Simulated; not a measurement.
# Cost against accuracy in the optics of ScF (model structure)

How far do the settings move the optical read-outs of ScF (model structure)? The structure is a model built here, which may or may not match a known phase.

Main program and level: unnamed code; DFT, PBE, plane-wave PAW, default files, scalar-relativistic, independent-particle optical response without local fields.

**1. Starting point**

The cell holds 4 atoms: 2 Sc and 2 F. Cell: a = 2.956 Å, b = 2.956 Å, c = 33.675 Å, α = 90.0°, β = 90.0°, γ = 60.0°. All Cl replaced by F in a single layer of ScCl. Vacuum lies along c. The height across the vacuum is the one that the program set for its solve, not the one typed.

**2. Relaxation**

Spectra hang on bond lengths, so the cell is first brought to its minimum.

This step: DFT, PBE, plane-wave PAW, default files, scalar-relativistic, relaxation.

input.yaml reads:

```yaml
crystal:
  lattice:
    - [2.95588051, 0.0, 0.0]
    - [1.47794026, 2.55986762, 0.0]
    - [0.0, 0.0, 21.801412]
  atoms:
    - { symbol: Sc, position: [0.66666667, 0.66666667, 0.45095699] }
    - { symbol: Sc, position: [0.33333333, 0.33333333, 0.54904301] }
    - { symbol: F, position: [0.0, 0.0, 0.38675966] }
    - { symbol: F, position: [0.0, 0.0, 0.61324034] }
  periodic: [true, true, false]
kpoints:
  mp_grid: { grid: [10, 10, 1] }
scf:
  occupations: { method: fermi_dirac, width: 0.05 }
hamiltonian:
  xc: pbe
  pseudopotentials: { kind: paw }
output:
  forces: true
  stress: true
relax:
  f_tol: 0.02
  max_steps: 50
  cell: {}
```

On the command line:

```console
$ dft run input.yaml --threads 4 --pin off --max-ram 8192MiB --backend cpu --events-out ev --progress --plain --runs-dir out
```

Numbers of over 12 decimals in the logs are rounded to 6 here.

The program printed:

```text
[...]
F+E_penalty+E_count = -5892.64593505 eV   max|allowed force component| = 2.646e-4 eV/Å   (the final SCF, on the basis selected at the relaxed cell)
  cell:  # Å, volume = 318.4572 Å³
    - [3.304495, -3.2272129641623853e-9, 0]
    - [1.652248, 2.861777, 0]
    - [0, 0, 33.675197]
  atoms:
    - { symbol: Sc, position: [0.666667, 0.666667, 0.285855] }
    - { symbol: Sc, position: [0.333333, 0.333333, 0.361547] }
    - { symbol: F, position: [0, 0, 0.253458] }
    - { symbol: F, position: [0, 0, 0.393945] }
[key lines of the parts left out:]
SCF converged after 6 iterations
Free energy (F): -5892.645935 eV
Fermi energy:    -3.370073 eV
P = ½ c Tr σ = 0.0086 N/m
```

The job ended after 19 s (4 threads of Intel Xeon Platinum 8488C (Sapphire Rapids), shared host; peak memory 0.71 GiB; 67 s of CPU time).

With the open boundary the program solves in a cell lengthened to 33.7 Å along the normal; volumes below are of that cell.

Step by step:

| step | energy less that of the first step (eV) | largest force component (eV/Å) | volume (Å³) |
| --- | --- | --- | --- |
| 1 | 0.0000 | 4.2557 | 254.81 |
| 2 | -1.0965 | 0.2231 | 267.32 |
| 3 | -1.3717 | 0.2628 | 285.35 |
| 4 | -1.4756 | 0.1463 | 306.15 |
| 5 | -1.4776 | 0.0564 | 306.01 |
| 6 | -1.4779 | 0.0092 | 306.05 |
| 7* | -1.5931 | 0.0053 | 306.05 |
| 8 | -1.6117 | 0.0129 | 314.91 |
| 9 | -1.6111 | 0.0096 | 318.41 |
| 10 | -1.6113 | 0.0008 | 318.09 |
| 11* | -1.6194 | 0.0005 | 318.09 |
| 12 | -1.6193 | 0.0003 | 318.46 |
| 13* | -1.6194 | 0.0003 | 318.46 |

Relaxation steps marked * repeat the geometry before them on a plane-wave basis chosen anew for their cell, so energy and pressure can jump there.

Forces are held to the 12 operations that the run works with; a distortion that breaks them can't arise in this run.

```csv
cell as run,before,after,change
a (Å),2.956,3.304,+11.8 %
b (Å),2.956,3.304,+11.8 %
```

The atoms that moved most (Å, along periodic axes as changes of fractional coordinates times the final cell, across vacuum about the mean position):

```
atom     dx     dy      dz  length
 Sc1  0.000  0.000  -0.205   0.205
 Sc2  0.000  0.000   0.205   0.205
  F3  0.000  0.000   0.103   0.103
  F4  0.000  0.000  -0.103   0.103
```

The relaxed structure:

```cif
data_structure
_symmetry_space_group_name_H-M 'P 1'
_symmetry_Int_Tables_number 1
_cell_length_a 3.3045
_cell_length_b 3.3045
_cell_length_c 33.6752
_cell_angle_alpha 90.000
_cell_angle_beta 90.000
_cell_angle_gamma 60.000
_cell_volume 318.46
loop_
_atom_site_label
_atom_site_type_symbol
_atom_site_fract_x
_atom_site_fract_y
_atom_site_fract_z
_atom_site_occupancy
Sc1 Sc 0.66667 0.66667 0.28586 1
Sc2 Sc 0.33333 0.33333 0.36155 1
F3 F 0.00000 0.00000 0.25346 1
F4 F 0.00000 0.00000 0.39394 1
```

The relaxation ends with a largest force component of 2.6e-4 eV/Å.

**3. Spectrum**

With the density converged, the vertical transitions are summed over the zone.

This step: DFT, PBE, plane-wave PAW, default files, scalar-relativistic, independent-particle optical response without local fields.

input.yaml reads:

```yaml
crystal:
  lattice:
    - [3.3044954065, -3.2e-09, 0.0]
    - [1.652247706, 2.8617769671, 0.0]
    - [0.0, 0.0, 19.73]
  atoms:
    - { symbol: Sc, position: [0.6666666667, 0.6666666667, 0.4354046555] }
    - { symbol: Sc, position: [0.3333333333, 0.3333333333, 0.5645953445] }
    - { symbol: F, position: [0.0, 0.0, 0.3801082762] }
    - { symbol: F, position: [0.0, 0.0, 0.6198917238] }
kpoints:
  mp_grid: { grid: [12, 12, 1] }
scf:
  occupations: { method: fermi_dirac, width: 0.05 }
hamiltonian:
  xc: pbe
  pseudopotentials: { kind: paw }
output:
  optics:
    e_range: [0, 15]
    de: 0.05
    sigma: 0.1
    drude_damping: 0.05
    nscf_kmesh: { grid: [21, 21, 1] }
    bands: { spectra_wanted_up_to: 15 }
```

The program printed:

```text
[...]
Crystal: 4 atoms, lattice volume = 186.581 Å³
Basis set: ecut = 420 eV, 3701 PW (Γ)
Bands: 22, of which v1, the nominal top of the filled ones, is band 18 counted from 1 (17 counted from 0)
[...]
k-points: 19 of 144
[...]
SCF 1 converged in 12 iterations: F = -5892.646198 eV  dr2 = 6.82e-13
[...]
SCF converged after 12 iterations
Free energy (F): -5892.646198 eV
[...]
Fermi energy:    0.986900 eV
[...]
(head of the table of spectra)
# intraband_term = drude
# n_periodic_directions = 2
# eps1_interband_at_0(xx yy zz xy xz yz) = 18.450166 18.450166 6.214501 -0.000000 -0.000000 0.000000
# eps1_interband_at_0_completed(xx yy zz) = 18.485014 18.485014 6.248833
# k_sum = mesh_cells
# eps2_relative_error = 0.0032
# drude_weight_relative_error = 0.0047
# eps1_interband_at_0_relative_error = 0.0190
# f_sum_interband_n_eff(xx yy zz) = 18.312483 18.312483 18.464759
# f_sum_interband_n_eff_momentum_only(xx yy zz) = 14.169619 14.169619 14.463757
# fermi_ev = 0.987176
# fermi_mp_grid = 21 21 1
# fermi_mp_shift = 0 0 0
# occupation_method = fermi_dirac
# smearing_width_ev = 5e-2
# drude_damping_ev = 5e-2
# drude_plasma_energy_squared_ev2(xx yy zz xy xz yz) = 1.751921 1.751921 0.000000 -0.000000 0.000000 0.000000
# drude_plasma_energy_ev(xx yy zz) = 1.323601 1.323601 0.000000
# f_sum_intraband_n_eff(xx yy zz) = 0.237065 0.237065 0.000000
# f_sum_n_eff(xx yy zz) = 18.549548 18.549548 18.464759 of n_electrons = 36.000000
```

The job ended after 34 s (4 threads; peak memory 1.4 GiB).

Numbers from this step:

```
strongest absorbance peak                           : 9.891 eV
peak absorbance                                     : 11.41 %
bands summed                                        : 68
spectra valid up to                                 : 21.13 eV
program's estimate of the k-sum error in Im epsilon : 0.32 %
electrons in the f-sum                              : 18.55
```

The absorbance of the free sheet, E ∥ x or y has structure finer than the step of the table below, so its rows give means over 0.5 eV, whole bins alone (the curve runs from 0.3 to 15 eV). Peaks (eV: height): 2.10: 8.41, 3.25: 8.33, 4.85: 10.4, 7.35: 6.11, 8.80: 8.48, 9.90: 11.4, 11.00: 10.3.

Absorbance of the free sheet, E ∥ x or y against photon energy; means over each step:

photon energy (eV), absorbance of the free sheet, E ∥ x or y (%) and a bar:
```
      1.0        0.2 
      1.5        1.0 ##
      2.0        5.5 ###############
      2.5        4.5 ############
      3.0        7.0 ###################
      3.5        5.3 ##############
      4.0        4.7 ############
      4.5        5.0 #############
      5.0        8.4 #######################
      5.5        4.9 #############
      6.0        4.3 ###########
      6.5        2.3 ######
      7.0        2.8 #######
      7.5        5.2 ##############
      8.0        4.8 #############
      8.5        5.5 ###############
      9.0        7.7 #####################
      9.5        7.1 ###################
     10.0       11.0 ##############################
     10.5        8.3 #######################
     11.0        8.2 ######################
     11.5        4.4 ############
     12.0        2.6 #######
     12.5        2.7 #######
     13.0        2.3 ######
     13.5        2.1 #####
     14.0        1.9 #####
     14.5        2.1 #####
```

**4. Spin-orbit coupling**

Spin-orbit coupling splits p, d and f bands, most on heavy atoms, and doubles the states to solve for.

This step: DFT, PBE, plane-wave PAW, default files, with spin-orbit coupling, independent-particle optical response without local fields.

Changes to input.yaml since step 3:

```diff
@@ -16,3 +16,6 @@
   xc: pbe
-  pseudopotentials: { kind: paw }
+  pseudopotentials: { kind: paw_fr }
+magnetization:
+  noncollinear: true
+  spin_orbit: true
 output:
```

The program printed:

```text
[...]
Crystal: 4 atoms, lattice volume = 186.581 Å³
Basis set: ecut = 420 eV, 3701 PW (Γ)
Bands: 44, of which v1, the nominal top of the filled ones, is band 36 counted from 1 (35 counted from 0)
[...]
k-points: 19 of 144
[...]
SCF 1 converged in 14 iterations: F = -5892.755156 eV  dr2 = 2.75e-12
[...]
SCF converged after 14 iterations
Magnetization: |M| = 0.0000 μB,  M = (+0.0000, +0.0000, +0.0000) μB
[...]
Free energy (F): -5892.755156 eV
[...]
Fermi energy:    0.987031 eV
[...]
(head of the table of spectra)
# intraband_term = drude
# n_periodic_directions = 2
[...]
# eps1_interband_at_0_completed(xx yy zz) = 18.498226 18.498226 6.247898
# k_sum = mesh_cells
# eps2_relative_error = 0.0033
# drude_weight_relative_error = 0.0047
# eps1_interband_at_0_relative_error = 0.0191
# f_sum_interband_n_eff(xx yy zz) = 18.250887 18.250887 18.415813
# f_sum_interband_n_eff_momentum_only(xx yy zz) = 14.125811 14.125811 14.429139
# fermi_ev = 0.987305
# fermi_mp_grid = 21 21 1
# fermi_mp_shift = 0 0 0
# occupation_method = fermi_dirac
# smearing_width_ev = 5e-2
# drude_damping_ev = 5e-2
[...]
# drude_plasma_energy_ev(xx yy zz) = 1.323550 1.323550 0.000000
# f_sum_intraband_n_eff(xx yy zz) = 0.237047 0.237047 0.000000
# f_sum_n_eff(xx yy zz) = 18.487934 18.487934 18.415813 of n_electrons = 36.000000
```

Elapsed: 4.5 min, on 4 threads; peak memory 3 GiB.

Read-outs, printed or worked out from the files:

```
strongest absorbance peak                           : 9.893 eV
peak absorbance                                     : 11.40 %
bands summed                                        : 135
program's estimate of the k-sum error in Im epsilon : 0.33 %
electrons in the f-sum                              : 18.49
```

The absorbance of the free sheet has structure finer than the step of the table below, so its rows give means over 0.5 eV, whole bins alone (the curve runs from 0.3 to 15 eV). Peaks (eV: height): base run 2.10: 8.41, 3.25: 8.33, 4.85: 10.4, 7.35: 6.11, 8.80: 8.48, 9.90: 11.4, 11.00: 10.3; spin-orbit coupling 2.10: 8.41, 3.25: 8.33, 4.85: 10.4, 7.35: 6.06, 8.80: 8.43, 9.90: 11.4, 11.00: 10.2.

The runs together. The absorbance of the free sheet by photon energy; means over each step:

```csv
photon energy (eV),base run (%),spin-orbit coupling (%)
1.0,0.193,0.193
1.5,0.999,0.999
2.0,5.46,5.46
2.5,4.53,4.53
3.0,7.05,7.04
3.5,5.27,5.27
4.0,4.69,4.69
4.5,4.97,4.97
5.0,8.36,8.36
5.5,4.87,4.87
6.0,4.30,4.30
6.5,2.26,2.27
7.0,2.85,2.86
7.5,5.18,5.17
8.0,4.77,4.78
8.5,5.55,5.56
9.0,7.73,7.72
9.5,7.08,7.09
10.0,11.0,11.0
10.5,8.32,8.33
11.0,8.22,8.21
11.5,4.40,4.40
12.0,2.65,2.65
12.5,2.74,2.73
13.0,2.31,2.31
13.5,2.09,2.09
14.0,1.95,1.95
14.5,2.12,2.12
```

The strongest peak stays at 9.89 eV, at 8.0 times the base run's time.

**5. Open boundary along the normal**

Images of the sheet along the normal can still act on each other, so their distance or their coupling is changed.

This step: DFT, PBE, plane-wave PAW, default files, scalar-relativistic, independent-particle optical response without local fields.

Changes to input.yaml since step 4:

```diff
@@ -10,2 +10,3 @@
     - { symbol: F, position: [0.0, 0.0, 0.6198917238] }
+  periodic: [true, true, false]
 kpoints:
@@ -16,6 +17,3 @@
   xc: pbe
-  pseudopotentials: { kind: paw_fr }
-magnetization:
-  noncollinear: true
-  spin_orbit: true
+  pseudopotentials: { kind: paw }
 output:
```

The program printed:

```text
[...]
Crystal: 4 atoms, lattice volume = 314.548 Å³
Basis set: ecut = 420 eV, 6243 PW (Γ)
Bands: 22, of which v1, the nominal top of the filled ones, is band 18 counted from 1 (17 counted from 0)
[...]
k-points: 19 of 144
[...]
SCF 1 converged in 12 iterations: F = -5892.646281 eV  dr2 = 1.17e-12
[...]
SCF converged after 12 iterations
Free energy (F): -5892.646281 eV
[...]
Fermi energy:    -3.370080 eV
[...]
(head of the table of spectra)
# intraband_term = drude
# n_periodic_directions = 2
[...]
# eps1_interband_at_0_completed(xx yy zz) = 11.372274 11.372274 4.113516
# k_sum = mesh_cells
# eps2_relative_error = 0.0029
# drude_weight_relative_error = 0.0047
# eps1_interband_at_0_relative_error = 0.0191
# f_sum_interband_n_eff(xx yy zz) = 18.704398 18.704398 18.830107
# f_sum_interband_n_eff_momentum_only(xx yy zz) = 14.459212 14.459212 14.722192
# fermi_ev = -3.369811
# fermi_mp_grid = 21 21 1
# fermi_mp_shift = 0 0 0
# occupation_method = fermi_dirac
# smearing_width_ev = 5e-2
# drude_damping_ev = 5e-2
[...]
# drude_plasma_energy_ev(xx yy zz) = 1.019385 1.019385 0.000000
# f_sum_intraband_n_eff(xx yy zz) = 0.237055 0.237055 0.000000
# f_sum_n_eff(xx yy zz) = 18.941453 18.941453 18.830107 of n_electrons = 36.000000
```

Run time: 62 s. Hardware: 4 threads; peak memory 1.8 GiB.

Read-outs, printed or worked out from the files:

| Property | Result |
| --- | --- |
| strongest absorbance peak | 9.902 eV |
| peak absorbance | 11.55 % |
| bands summed | 91 |
| spectra valid up to | 22.30 eV |
| program's estimate of the k-sum error in Im epsilon | 0.29 % |
| electrons in the f-sum | 18.94 |

The absorbance of the free sheet has structure finer than the step of the table below, so its rows give means over 0.5 eV, whole bins alone (the curve runs from 0.3 to 15 eV). Peaks (eV: height): base run 2.10: 8.41, 3.25: 8.33, 4.85: 10.4, 7.35: 6.11, 8.80: 8.48, 9.90: 11.4, 11.00: 10.3; open boundary along the normal 2.10: 8.41, 3.25: 8.33, 4.85: 10.4, 7.35: 6.35, 8.80: 8.16, 9.90: 11.6, 11.00: 10.3.

The runs together. Absorbance of the free sheet against photon energy; means over each step:

```
photon energy (eV)  base run (%)  open boundary along the normal (%)
               1.0         0.193                               0.193
               1.5         0.999                               0.999
               2.0          5.46                                5.46
               2.5          4.53                                4.53
               3.0          7.05                                7.05
               3.5          5.27                                5.27
               4.0          4.69                                4.68
               4.5          4.97                                4.96
               5.0          8.36                                8.38
               5.5          4.87                                4.87
               6.0          4.30                                4.31
               6.5          2.26                                2.25
               7.0          2.85                                2.81
               7.5          5.18                                5.17
               8.0          4.77                                4.89
               8.5          5.55                                5.50
               9.0          7.73                                7.67
               9.5          7.08                                7.08
              10.0          11.0                                11.0
              10.5          8.32                                8.31
              11.0          8.22                                8.20
              11.5          4.40                                4.35
              12.0          2.65                                2.86
              12.5          2.74                                2.61
              13.0          2.31                                2.22
              13.5          2.09                                2.08
              14.0          1.95                                1.98
              14.5          2.12                                2.31
```

The strongest peak hardly moves (9.891 to 9.902 eV), at 1.8 times the base run's time.

**6. Runs side by side**

Times are for 4 threads of Intel Xeon Platinum 8488C (Sapphire Rapids), shared host. The series side by side:

| no. | run | strongest absorbance peak (eV) | time | memory (GiB) |
| --- | --- | --- | --- | --- |
| 1 | spectrum | 9.891 | 34 s | 1.4 |
| 2 | spin-orbit coupling | 9.893 | 4.5 min | 3.0 |
| 3 | open boundary along the normal | 9.902 | 62 s | 1.8 |

**7. Results**

| Item | Value |
| --- | --- |
| strongest absorbance peak | 9.89 eV |
| peak absorbance | 11.4 % |

What this shows: In the base run the highest peak of the absorbance, the carriers’ rise at the lowest energies apart, is 11.4 % of normally incident light, at 9.89 eV (E ∥ x, up to 15 eV). The carriers' damping of 0.05 eV is typed, not computed; it shapes the response at the lowest energies. In the base run the cell is 19.7 Å high, and the in-plane polarisability is (ε − 1) times that height over 4π; a run in another cell uses its own height. The Fermi-Dirac width of 0.05 eV acts as an electron temperature of 580 K in the carriers' term.

[Logs are printed without paths, hosts, clocks, repeated set-up lines and the standing remarks that a program may print on its own settings, such as how far it seeks lower states.]

[Hosts, paths, dates, database ids (printed as entryN), source tags and the programs' standing remarks are cut or masked in the printed files.]
